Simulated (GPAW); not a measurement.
# NaCl (Fm-3m): changed settings of a GW run in GPAW

Aim: change inputs of a GW run on NaCl (Fm-3m) and see what moves.

Main program and level: GPAW 26.7.0; PBE and many-body steps on it, plane waves.

Most raw output is cut from this account.

The database entry behind the starting cell differs from later determinations by our own check (an axis about 0.4 % short against later determinations), so it need not match the best structure at ambient conditions.

## Step 1: Set-up

The structure is cubic, space group Fm-3m (No. 225). Conventional cell: a = 5.620 Å, b = 5.620 Å, c = 5.620 Å, α = 90.00°, β = 90.00°, γ = 90.00°. Na has 6 Cl at 2.81 Å nearest. Cl has 6 Na at 2.81 Å nearest. Farther neighbours and most contacts between anions are not listed.

As a file:

```
Na Cl
1.0
     0.00000    2.81000    2.81000
     2.81000    0.00000    2.81000
     2.81000    2.81000    0.00000
Na Cl
1 1
Direct
  0.00000 0.00000 0.00000
  0.50000 0.50000 0.50000
```

The cell and positions come from the Crystallography Open Database and are kept as given unless a step says otherwise.

## Step 2: Base

This step: GPAW 26.7.0; G0W0 on PBE, plane waves, PAW.

G0W0 replaces the xc potential by the self-energy, built once from these orbitals. Only a window of levels is corrected, while the sums run over the empty bands that the input names.

File run.py:

```python
import json
import numpy as np
from gpaw.mpi import world
from gpaw.response.g0w0 import G0W0

gw = G0W0('full.gpw',
    filename='gw',
    kpts=[0],
    bands=(5, 9),
    ecut=105,
    nbands=108,
    integrate_gamma='WS',
    ppa=True)
gw.calculate()
res = {mode: {k: v for k, v in r.items() if k != 'sigma_eskwn'}
       for mode, r in gw.all_results.items()}

if world.rank == 0:
    with open('result.json', 'w') as f:
        json.dump(res, f, default=lambda x: x.tolist())
```

Run with:

```bash
> mpirun -n 12 gpaw python run.py
```

Wall time 33 s (12 MPI ranks of Arm Neoverse V1, shared host); peak memory 2.9 GiB; 6.6 min of CPU time.

This step gave:

```yaml
g0w0_gap_on_the_points_computed: 7.885 eV
least_direct_g0w0_gap_on_the_computed_points: 7.885 eV
z_at_the_valence_top: 0.8178
z_at_the_conduction_bottom: 0.8689
starting_gap_on_the_mesh: 5.159 eV
k_of_the_valence_top: 0, 0, 0
k_of_the_conduction_bottom: 0, 0, 0
```

The gap on the mesh goes from 5.16 eV to 7.88 eV, a correction of +2.73 eV.

## Step 3: Fit frequency of the plasmon pole

Edit run.py of step 2 so:

```diff
@@ -9,6 +9,7 @@
     bands=(5, 9),
-    ecut=105,
-    nbands=108,
+    ecut=140,
+    nbands=166,
     integrate_gamma='WS',
-    ppa=True)
+    ppa=True,
+    E0=15.0)
 gw.calculate()
```

Run with:

```bash
> mpirun -n 12 gpaw python run.py
```

Run time: 63 s. Hardware: 12 MPI ranks; peak memory 3.1 GiB.

Numbers from this step:

* G0W0 gap on the points computed: 7.914 eV
* least direct G0W0 gap on the computed points: 7.914 eV
* Z at the valence top: 0.8042
* Z at the conduction bottom: 0.8604
* starting gap on the mesh: 5.159 eV
* k of the valence top: 0, 0, 0
* k of the conduction bottom: 0, 0, 0

Against G0W0 in GPAW (6×6×6 mesh, 108 bands, screening to 105 eV, Godby-Needs plasmon pole), the gap moves by +0.030 eV.

## Step 4: Point outside the list

Edit run.py of step 3 so:

```diff
@@ -7,3 +7,3 @@
     filename='gw',
-    kpts=[0],
+    kpts=[21],
     bands=(5, 9),
@@ -12,4 +12,3 @@
     integrate_gamma='WS',
-    ppa=True,
-    E0=15.0)
+    ppa=True)
 gw.calculate()
```

Run with:

```bash
> mpirun -n 12 gpaw python run.py
```

Run time: 13 s. Hardware: 12 MPI ranks; peak memory 1.6 GiB.

The run stopped with an error after 13 s.

The program's words: IndexError: index 21 is out of bounds for axis 0 with size 16

The fault put into this input: point outside the list.

## Step 5: Side by side

Times are wall times on 12 MPI ranks of Arm Neoverse V1, shared host. The host was busy with other work, so they are no guide to cost.

```tsv
run	mesh	bands	screening cutoff (eV)	DFT gap (eV)	gap on the mesh (eV)	direct (eV)	time
base	6×6×6	108	105	5.159	7.885	7.885	33 s
fit frequency of the plasmon pole	6×6×6	166	140	5.159	7.914	7.914	63 s
```

## Step 6: What came out

```yaml
base: 7.885 eV
fit_frequency_of_the_plasmon_pole: 7.914 eV
known_limits: not at the basis limit
```

In words: Fit frequency of the plasmon pole: +0.030 eV against base (keys changed: ecut_chi, nbands and E0; the shift is their joint effect). Bands and cutoff are finite, so the gap is not at the basis limit. The miss can reach some tenths of an eV and take either sign; the mesh is an error of its own. These stock PAW sets were not made for GW. In the G0W0 runs levels were corrected at 1 k point alone, so a gap called «on the mesh» is the least over those, and an edge elsewhere would be missed.

[Paths, hosts, dates, memory and timing lines, banners, echoed tables and standing remarks are left out of the program output.]

[Logs are printed without paths, hosts, clocks, repeated set-up lines and the standing remarks that a program may print on its own settings, such as how far it seeks lower states.]

[Runs of the session that timed out or met a known fault of the program may be left out.]

[Hosts, paths, dates, database ids (printed as entryN), source tags and the programs' standing remarks are cut or masked in the printed files.]
